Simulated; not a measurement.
## Sc (P6_3/mmc, 2 atoms in the cell): in-plane stress against strain, fitted and tested on a withheld row

System: Sc (P6_3/mmc, 2 atoms in the cell), 2 Sc in the cell. From the study “Sc (P6_3/mmc, 2 atoms in the cell): modes against biaxial strain in the (0001) plane, that of a and b”.

Method: DFT PBEsol, scalar-relativistic, plane waves, PAW; PAW set soft_1. Settings shared by all rows: cutoff 420 eV, 15×15×8 k-mesh. The PAW files were made for PBE; the program adapts parts of them to the functional of the run, but their partial waves stay those of PBE, an approximation that was not tested in this session. Only the zone centre was solved, so an instability at another wavevector cannot show here.

Stress is positive in compression; energies are extrapolated to zero smearing, and E0 is that at rest; the edges not held and the atoms are relaxed in each cell; all runs use 15×15×8 k points and Methfessel-Paxton smearing of 0.2 eV.

Computed values, one withheld:

| strain (%) | in-plane stress (GPa) |
| --- | --- |
| -4 | 5.57 |
| -3 | ? |
| -2 | 2.72 |
| -1 | 1.33 |
| 0 | 0.00 |
| 1 | -1.26 |
| 2 | -2.44 |
| 3 | -3.53 |
| 4 | -4.54 |

**Question.** Fit the rows given and predict the in-plane stress at strain = -3 %.

**Law.** Hooke's law makes the stress proportional to the strain at first, and higher-order elasticity bends the line, so a cubic is fitted; stress is positive in compression. In symbols, σ = c0 + c1 x + c2 x² + c3 x³, x in %, with in-plane stress in GPa.

**Fit.** Least squares on 8 rows gives c0 = 0.0062497, c1 = -1.2965, c2 = 0.032031 and c3 = 0.002068.

| strain (%) | computed | fit | computed − fit |
| --- | --- | --- | --- |
| -4 | 5.57 | 5.572 | -0.002 |
| -2 | 2.72 | 2.711 | 0.009 |
| -1 | 1.33 | 1.333 | -0.003 |
| 0 | 0.00 | 0.006 | -0.006 |
| 1 | -1.26 | -1.256 | -0.004 |
| 2 | -2.44 | -2.442 | 0.002 |
| 3 | -3.53 | -3.539 | 0.009 |
| 4 | -4.54 | -4.535 | -0.005 |

The slope at zero strain gives a biaxial modulus of −100 c1 = 130 GPa in the (0001) plane, that of a and b.

**Prediction.** At strain = -3 % the law predicts 4.128 GPa. The computed value is 4.14 GPa, 0.012 above the prediction (0.3 % of it). The row lies between fitted rows, so this is an interpolation. The miss is 2.1 times the rms residual of the fit, 0.006.

Measured cost of this study's runs, whether or not they are used above (PBEsol, Sc, 2 atoms, k-mesh 15×15×8, cutoff 420 eV), all on 4 threads of Intel Xeon at 2.50GHz (Skylake/Cascade Lake), shared host:

| run | runs | wall time |
| --- | --- | --- |
| cell relaxation | 10 | 10 to 22 s each |
| DFPT phonons | 9 | 33 to 49 s each |

[Hosts, paths, dates, database ids (printed as entryN), source tags and the programs' standing remarks are cut or masked in the printed files.]
